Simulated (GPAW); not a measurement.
# Calculated records

### How KBr absorbs and reflects light

Symmetry: Fm-3m, No. 225, cubic system. The conventional cell has a = 6.600 Å, b = 6.600 Å, c = 6.600 Å, α = 90.00°, β = 90.00°, γ = 90.00°. Br has 6 K at 3.30 Å nearest. Nearest to K lie 6 Br at 3.30 Å. Farther neighbours and most contacts between anions are not listed.

```xyz
2
Lattice="0.0000 3.3000 3.3000 3.3000 0.0000 3.3000 3.3000 3.3000 0.0000" Properties=species:S:1:pos:R:3 pbc="T T T"
Br    3.3000    3.3000    3.3000
K     0.0000    0.0000    0.0000
```

```
method                                                                                           : DFT, PBE, plane-wave PAW (GPAW data sets), scalar-relativistic, RPA, optical limit
program                                                                                          : GPAW 26.7.0
settings                                                                                         : response mesh 9×9×9, line width 0.15 eV, local field cutoff 50 eV, cutoff 500 eV, RPA kernel
cost                                                                                             : 1 run, 9.4 s in all on 1 thread of Arm Neoverse V1, shared host (the runs of this entry)
notes                                                                                            : Excitons and phonon-assisted transitions are missing; PBE gaps are as a rule too small, which pulls the onset down and ε∞ up. Distinct maxima of Im ε, read by a parabola through the highest points, lie at 6.46 eV (1.7), 6.95 eV (2.8), 9.98 eV (2.6) and 10.43 eV (2.4).
electronic dielectric constant ε∞, mean over x, y and z (by symmetry where fewer were run) (RPA) : 2.36
main peak of Im epsilon, first axis                                                              : 6.95 eV
```

At this level (PBE, RPA) KBr has ε∞ = 2.36 and n = 1.54 at 1550 nm, and Im ε peaks at 7.0 eV. Local fields change the static value along x from 2.82 to 2.36 (-17 %).

[Machine, clock and banner lines and Python warnings are left out of the logs.]

[Logs are printed without paths, hosts, clocks, repeated set-up lines and the standing remarks that a program may print on its own settings, such as how far it seeks lower states.]

[Hosts, paths, dates, database ids (printed as entryN), source tags and the programs' standing remarks are cut or masked in the printed files.]
